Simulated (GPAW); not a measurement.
## How the form of the self-energy moves the gap of VBiO4 (Dreyerite)

Aim: compare treatments of exchange, screening and correlation for the gap of VBiO4 (Dreyerite).

Program: GPAW 26.7.0. Level of theory: LDA and many-body steps on it, plane waves. Results are calculated unless marked as measured.

### Step 1. The starting structure

Symmetry: I4_1/amd, No. 141, tetragonal system. The conventional cell has a = 7.303 Å, b = 7.303 Å, c = 6.584 Å, α = 90.00°, β = 90.00°, γ = 90.00°. Nearest to V lie 4 O at 1.70 Å. Nearest to Bi lie 8 O at 2.41 to 2.55 Å. O has 1 V at 1.70 Å and 2 Bi at 2.41 to 2.55 Å nearest. Farther neighbours and most contacts between anions are not listed.

As a file:

```cif
data_structure
_symmetry_space_group_name_H-M 'P 1'
_symmetry_Int_Tables_number 1
_cell_length_a 6.1241
_cell_length_b 6.1241
_cell_length_c 6.1241
_cell_angle_alpha 106.796
_cell_angle_beta 106.796
_cell_angle_gamma 114.966
_cell_volume 175.57
loop_
_atom_site_label
_atom_site_type_symbol
_atom_site_fract_x
_atom_site_fract_y
_atom_site_fract_z
_atom_site_occupancy
V1 V 0.50000 0.50000 0.00000 1
V2 V 0.25000 0.75000 0.50000 1
Bi3 Bi 0.75000 0.25000 0.50000 1
Bi4 Bi 0.00000 0.00000 0.00000 1
O5 O 0.15500 0.33300 0.82200 1
O6 O 0.08300 0.76100 0.67800 1
O7 O 0.51100 0.33300 0.17800 1
O8 O 0.08300 0.40500 0.32200 1
O9 O 0.59500 0.91700 0.67800 1
O10 O 0.66700 0.84500 0.17800 1
O11 O 0.23900 0.91700 0.32200 1
O12 O 0.66700 0.48900 0.82200 1
```

The cell and positions come from the Crystallography Open Database and are kept as given unless a step says otherwise. Spin-orbit coupling is left out unless a step names it.

### Step 2. Empty states on the mesh, 4×4×4 mesh, 150 bands

This step: GPAW 26.7.0; DFT, LDA, plane waves, PAW.

The sums over transitions need many empty states on a uniform mesh; this step solves for them.

File run.py:

```python
import json
import numpy as np
from gpaw.mpi import world
from gpaw import GPAW

calc = GPAW('gs.gpw').fixed_density(kpts={'size': (4, 4, 4), 'gamma': True},
    nbands=175,
    convergence={'bands': 150},
    txt='nscf.txt')
calc.write('full.gpw', mode='all')
res = {}
kpts = calc.get_ibz_k_points()
res['kpts'] = kpts
res['eigenvalues'] = [calc.get_eigenvalues(kpt=k) for k in range(len(kpts))]
res['n_electrons'] = calc.get_number_of_electrons()

if world.rank == 0:
    with open('result.json', 'w') as f:
        json.dump(res, f, default=lambda x: x.tolist())
```

Run with:

```
mpirun -n 8 gpaw python run.py
```

Numbers of over 12 decimals in the logs are rounded to 6 here.

Output:

```text
Diagonalizing LCAO Hamiltonian
Converting LCAO to pw mode
convergence criteria:
- Maximum integral of absolute [eigenst]ate change: 4e-08 eV^2 / valence electron
maximum number of iterations: 100

SCF iterations
|iter     |     time |      energy | eigst |  dens |
|iter:   1|  |             | +3.57 |       |
|iter:   2|  |             | +2.23 |       |
|iter:   3|  |             | +1.25 |       |
[...]
|iter:  12|  |             | -6.59 |       |
|iter:  13|  |             | -7.08 |       |
|iter:  14|  |             | -7.59c|       |
SCF steps: 14
  __  _  _
 | _ |_)|_||  |
 |__||  | ||/\| - 26.7.0

Input parameters:
  mode=PW(ecut=600.0),
  convergence={'bands': 150},
  gpts=array([35, 35, 35]),
  kpts=MonkhorstPack(size=(4, 4, 4), gamma=True),
  maxiter=100,
  nbands=175,
  occupations=Occupations(name='fermi-dirac', width=0.001, fixmagmom=False),
  parallel={},
  xc=XC(name='LDA')
# Writing to full.gpw (mode='all')
  [... matrices ...]

timing:  # [seconds]
  Total: 0.257  # ━━━━━━━━━━━━━━━━━━━━━━━━━━━━━━━━━━━━━━━━━━━━━━━━━━━━━━━━━━━
```

Run time: 67 s. Hardware: 8 MPI ranks of Intel Xeon Platinum 8259CL at 2.50GHz (Skylake/Cascade Lake), shared host; peak memory 2.9 GiB.

This step gave:

```
gap                                                           : 2.841 eV
k of the valence top                                          : 0.5, 0, 0.5
k of the conduction bottom                                    : 0.5, 0, 0.5
least direct gap                                              : 2.841 eV
k points computed                                             : 13
lowest point of the top converged band, above the valence top : 34.89 eV
```

On this mesh the gap is 2.841 eV.

### Step 3. G0W0, Godby-Needs plasmon pole

Now the one-shot GW correction: screening in the RPA, then the self-energy of the levels asked for.

This step: G0W0 with a vertex from the rALDA kernel on LDA, plane waves, PAW.

File run.py:

```python
import json
import numpy as np
from gpaw.mpi import world
from gpaw.response.g0w0 import G0W0

gw = G0W0('full.gpw',
    filename='gw',
    kpts=[0, 7],
    bands=(50, 54),
    ecut=50,
    nbands=140,
    integrate_gamma='WS',
    ppa=True,
    xc='rALDA',
    fxc_mode=None,
    fxc_modes=['GWP', 'GWS', 'GWG'],
    do_GW_too=True)
gw.calculate()
res = {mode: {k: v for k, v in r.items() if k != 'sigma_eskwn'}
       for mode, r in gw.all_results.items()}

if world.rank == 0:
    with open('result.json', 'w') as f:
        json.dump(res, f, default=lambda x: x.tolist())
```

Run with:

```
mpirun -n 8 gpaw python run.py
```

Output:

```text
Using integrator: PointIntegrator
FrequencyGridDescriptor(from 0.000+0.000j to 0.000+27.211j eV, 2 points)
Nonperiodic BCs:  [False False False]
Using integrator: PointIntegrator
FrequencyGridDescriptor(from 0.000+0.000j to 0.000+27.211j eV, 2 points)
Nonperiodic BCs:  [False False False]
  ___  _ _ _
 |   || | | |
 | | || | | |
 |__ ||_____|
 |___|

BZ k-points: Symmetries present (total): 8

  [... matrices ...]
64 k-points: 4 x 4 x 4 Monkhorst-Pack grid + [1/8,1/8,1/8]
13 k-points in the irreducible part of the Brillouin zone
       k-points in crystal coordinates                weights
   0:     0.00000000    0.00000000    0.00000000          1/64
   1:     0.25000000   -0.25000000    0.00000000          4/64
   2:     0.25000000   -0.25000000    0.25000000          4/64
   3:     0.25000000    0.00000000    0.00000000          8/64
   4:     0.25000000    0.25000000   -0.25000000          2/64
   5:     0.25000000    0.25000000    0.25000000          2/64
   6:     0.50000000    0.00000000    0.25000000          8/64
   7:     0.50000000    0.00000000    0.50000000          4/64
   8:     0.50000000    0.25000000    0.25000000         16/64
   9:     0.50000000    0.25000000    0.50000000          8/64
          ...
  12:     0.50000000    0.50000000    0.50000000          1/64

Distributing spins, k-points and bands (1 x 2 x 4) over 8 processes
Number of blocks: 1

Quasi particle states:
k-points (IBZ indices): [0, 7]
Band range: (50, 54)
  [... matrices ...]
Computational parameters:
Plane wave cut-off: 50 eV
Number of bands: 140
Coulomb cutoff: None
Broadening: 0.1 eV

fxc modes: GW, GWG, GWP, GWS
Kernel: rALDA
Using Godby-Needs plasmon-pole approximation:
  Fitting energy: i*E0, E0 = 1.000 Hartree
Summing all q:

Calculating screened Coulomb potential
No Coulomb truncation
FrequencyGridDescriptor(from 0.000+0.000j to 0.000+27.211j eV, 2 points)
Removing empty qpoint cache files...

Calculating chi0 body with:
    Ground state adapter containing:
    Number of spins: 1
    Number of kpoints: 64
    Number of irreducible kpoints: 13
    Number of completely occupied states: 52
    Number of partially occupied states: 52
    Occupied states memory: 34.019470 M / cpu

    Linear response parametrization:
    q_c: [0.0, 0.0, 0.0]
    Number of frequency points: 2
    Planewave cutoff: 50.0
    Number of bands: 140
    Number of planewaves: 139
    Broadening (eta): 1e-06
    comm.size: 8
    kncomm.size: 8
    blockcomm.size: 1

    Memory estimate of potentially large arrays:
        chi0_wGG: 0.589630 M / cpu
Integrating chi0 body.

Symmetries of q_c:
    Direct symmetries (Uq -> q): 8
    Indirect symmetries (TUq -> q): 8
In total 16 allowed symmetries.

  [... matrices ...]
13 groups of equivalent kpoints. 79.6875% reduction.

Integral kind: response function
Integrating chi0 head and wings.

Symmetries of q_c:
    Direct symmetries (Uq -> q): 8
    Indirect symmetries (TUq -> q): 8
In total 16 allowed symmetries.

  [... matrices ...]
13 groups of equivalent kpoints. 79.6875% reduction.

Integral kind: response function wings
Calculating rALDA kernel at 50.0 eV cutoff
q point 0 complete
q point 1 complete
q point 2 complete
q point 3 complete
q point 4 complete
q point 5 complete
[...]
q point 10 complete
q point 11 complete
q point 12 complete

Calculating chi0 body with:
[... the further q-points ...]

Results:
f:      Occupation numbers
eps:     KS-eigenvalues [eV]
vxc:     KS vxc [eV]
exx:     Exact exchange [eV]
sigma:   Self-energies [eV]
dsigma:  Self-energy derivatives
Z:       Renormalization factors
qp:      QP-energies [eV]

k-point 0 (0): (0.000, 0.000, 0.000)                GWP
band       f     eps     vxc     exx   sigma  dsigma       Z      qp
                                                                  GWP
  50   1.000   2.328 -20.709 -25.361   5.166  -0.350   0.741   2.708
  51   1.000   2.556 -20.542 -25.467   5.335  -0.355   0.738   2.858
  52   0.000   6.060 -23.893 -15.939  -4.806  -0.350   0.741   8.392
  53   0.000   6.545 -21.190 -14.201  -4.277  -0.299   0.770   8.632
                                                                  GWS
  50   1.000   2.328 -20.709 -25.361   4.729  -0.309   0.764   2.387
  51   1.000   2.556 -20.542 -25.467   4.870  -0.313   0.762   2.514
[...]
GWG
[...]
GW
[...]
k-point 1 (7): (0.500, 0.000, 0.500)                GWP
band       f     eps     vxc     exx   sigma  dsigma       Z      qp
                                                                  GWP
[...]
GWS
[...]
GWG
[...]
GW
[...]
51   1.000   2.707 -21.179 -24.522   3.966  -0.297   0.771   3.186
  52   0.000   5.548 -22.869 -15.303  -4.379  -0.298   0.770   8.003
  53   0.000   6.053 -22.605 -15.177  -4.307  -0.302   0.768   8.451
```

It took 15 min on 8 MPI ranks; peak memory 17 GiB; 1.9 h of CPU time.

Numbers from this step:

```
gap with the vertex in the polarisability    : 4.526 eV
gap with the vertex in the self-energy       : 5.112 eV
gap with the vertex in both                  : 4.846 eV
G0W0 gap on the points computed              : 4.817 eV
least direct G0W0 gap on the computed points : 4.817 eV
Z at the valence top                         : 0.7709
Z at the conduction bottom                   : 0.7703
starting gap on the mesh                     : 2.841 eV
k of the valence top                         : 0.5, 0, 0.5
k of the conduction bottom                   : 0.5, 0, 0.5
```

The gap on the mesh goes from 2.84 eV to 4.82 eV, a correction of +1.98 eV.

### Step 4. G0W0 with rALDA vertex

Edit run.py of step 3 so:

```diff
@@ -9,4 +9,4 @@
     bands=(50, 54),
-    ecut=50,
-    nbands=140,
+    ecut=30,
+    nbands=65,
     integrate_gamma='WS',
@@ -14,5 +14,3 @@
     xc='rALDA',
-    fxc_mode=None,
-    fxc_modes=['GWP', 'GWS', 'GWG'],
-    do_GW_too=True)
+    fxc_mode='GWG')
 gw.calculate()
```

Run with:

```
mpirun -n 8 gpaw python run.py
```

Output:

```text
Using integrator: PointIntegrator
FrequencyGridDescriptor(from 0.000+0.000j to 0.000+27.211j eV, 2 points)
Nonperiodic BCs:  [False False False]
Using integrator: PointIntegrator
FrequencyGridDescriptor(from 0.000+0.000j to 0.000+27.211j eV, 2 points)
Nonperiodic BCs:  [False False False]
  ___  _ _ _
 |   || | | |
 | | || | | |
 |__ ||_____|
 |___|

BZ k-points: Symmetries present (total): 8

  [... matrices ...]
64 k-points: 4 x 4 x 4 Monkhorst-Pack grid + [1/8,1/8,1/8]
13 k-points in the irreducible part of the Brillouin zone
       k-points in crystal coordinates                weights
   0:     0.00000000    0.00000000    0.00000000          1/64
   1:     0.25000000   -0.25000000    0.00000000          4/64
   2:     0.25000000   -0.25000000    0.25000000          4/64
[...]
9:     0.50000000    0.25000000    0.50000000          8/64
          ...
  12:     0.50000000    0.50000000    0.50000000          1/64

Distributing spins, k-points and bands (1 x 2 x 4) over 8 processes
Number of blocks: 1

Quasi particle states:
k-points (IBZ indices): [0, 7]
Band range: (50, 54)
  [... matrices ...]
Computational parameters:
Plane wave cut-off: 30 eV
Number of bands: 65
Coulomb cutoff: None
Broadening: 0.1 eV

fxc modes: GWG
Kernel: rALDA
Using Godby-Needs plasmon-pole approximation:
  Fitting energy: i*E0, E0 = 1.000 Hartree
Summing all q:

Calculating screened Coulomb potential
No Coulomb truncation
FrequencyGridDescriptor(from 0.000+0.000j to 0.000+27.211j eV, 2 points)
Removing empty qpoint cache files...

Calculating chi0 body with:
    Ground state adapter containing:
    Number of spins: 1
    Number of kpoints: 64
    Number of irreducible kpoints: 13
    Number of completely occupied states: 52
    Number of partially occupied states: 52
    Occupied states memory: 34.019470 M / cpu

    Linear response parametrization:
    q_c: [0.0, 0.0, 0.0]
    Number of frequency points: 2
    Planewave cutoff: 30.0
    Number of bands: 65
    Number of planewaves: 71
    Broadening (eta): 1e-06
    comm.size: 8
    kncomm.size: 8
    blockcomm.size: 1

    Memory estimate of potentially large arrays:
        chi0_wGG: 0.153839 M / cpu
Integrating chi0 body.

Symmetries of q_c:
    Direct symmetries (Uq -> q): 8
    Indirect symmetries (TUq -> q): 8
In total 16 allowed symmetries.

  [... matrices ...]
13 groups of equivalent kpoints. 79.6875% reduction.

Integral kind: response function
Integrating chi0 head and wings.

Symmetries of q_c:
    Direct symmetries (Uq -> q): 8
    Indirect symmetries (TUq -> q): 8
In total 16 allowed symmetries.

  [... matrices ...]
13 groups of equivalent kpoints. 79.6875% reduction.

Integral kind: response function wings
Calculating rALDA kernel at 30.0 eV cutoff
q point 0 complete
q point 1 complete
q point 2 complete
[...]
q point 11 complete
q point 12 complete

Calculating chi0 body with:
[... the further q-points ...]

Results:
f:      Occupation numbers
eps:     KS-eigenvalues [eV]
vxc:     KS vxc [eV]
exx:     Exact exchange [eV]
sigma:   Self-energies [eV]
dsigma:  Self-energy derivatives
Z:       Renormalization factors
qp:      QP-energies [eV]

k-point 0 (0): (0.000, 0.000, 0.000)                GWG
band       f     eps     vxc     exx   sigma  dsigma       Z      qp
                                                                  GWG
  50   1.000   2.328 -20.709 -25.361   4.389  -0.372   0.729   2.136
  51   1.000   2.556 -20.542 -25.467   4.439  -0.378   0.726   2.203
  52   0.000   6.060 -23.893 -15.939  -3.871  -0.388   0.720   9.001
[...]
k-point 1 (7): (0.500, 0.000, 0.500)                GWG
band       f     eps     vxc     exx   sigma  dsigma       Z      qp
                                                                  GWG
[...]
52   0.000   5.548 -22.869 -15.303  -3.365  -0.339   0.747   8.685
  53   0.000   6.053 -22.605 -15.177  -3.340  -0.342   0.745   9.100
```

Wall time 3.3 min (8 MPI ranks); peak memory 9.5 GiB; 27 min of CPU time.

Numbers from this step:

```
quasiparticle gap on the points computed              : 5.713 eV
least direct quasiparticle gap on the computed points : 5.713 eV
Z at the valence top                                  : 0.7568
Z at the conduction bottom                            : 0.7468
starting gap on the mesh                              : 2.841 eV
k of the valence top                                  : 0.5, 0, 0.5
k of the conduction bottom                            : 0.5, 0, 0.5
```

Against G0W0 in GPAW (4×4×4 mesh, 140 bands, screening to 50 eV, Godby-Needs plasmon pole), the gap moves by +0.896 eV.

### Step 5. The runs together

Times are wall times on 8 MPI ranks of Intel Xeon Platinum 8259CL at 2.50GHz (Skylake/Cascade Lake), shared host, good to a factor of about two.

| run | mesh | bands | screening cutoff (eV) | DFT gap (eV) | gap on the mesh (eV) | direct (eV) | time |
| --- | --- | --- | --- | --- | --- | --- | --- |
| G0W0, Godby-Needs plasmon pole | 4×4×4 | 140 | 50 | 2.841 | 4.817 | 4.817 | 15 min |
| G0W0 with rALDA vertex | 4×4×4 | 65 | 30 | 2.841 | 5.713 | 5.713 | 3.3 min |

### Step 6. Summary of results

| Property | Result |
| --- | --- |
| G0W0, Godby-Needs plasmon pole | 4.817 eV |
| G0W0 with rALDA vertex | 5.713 eV |
| known limits | not at the basis limit; no spin polarisation; no spin-orbit coupling |

G0W0 with rALDA vertex: +0.896 eV against G0W0, Godby-Needs plasmon pole, at other bands or cutoff, so not like for like. With the rALDA kernel as a vertex the gap is 4.53 eV (in the polarisability), 5.11 eV (in the self-energy) and 4.85 eV (in both), against 4.82 eV without. Bands and cutoff are finite, so the gap is not at the basis limit. The miss can reach some tenths of an eV and take either sign; the mesh is an error of its own. These stock PAW sets were not made for GW. In the G0W0 runs levels were corrected at 2 k points alone, so a gap called «on the mesh» is the least over those, and an edge elsewhere would be missed. Mesh or cutoff lie under what a gap needs, so these runs test behaviour and cost; their gaps are not to be quoted. Where an edge is built on 6p states of lead, bismuth or thallium, scalar-relativistic gaps usually stand too wide, by a few tenths to over one eV. The runs have no spin polarisation. For a closed low-spin shell that is the natural state; where a d or f shell is open it is a constraint, and the gap is then not the crystal's own. The many-body steps are scalar-relativistic: spin-orbit coupling is not in them.

[Paths, hosts, dates, memory and timing lines, banners, echoed tables and standing remarks are left out of the program output.]

[Logs are printed without paths, hosts, clocks, repeated set-up lines and the standing remarks that a program may print on its own settings, such as how far it seeks lower states.]

[Runs of the session that timed out or met a known fault of the program may be left out.]

[Hosts, paths, dates, database ids (printed as entryN), source tags and the programs' standing remarks are cut or masked in the printed files.]
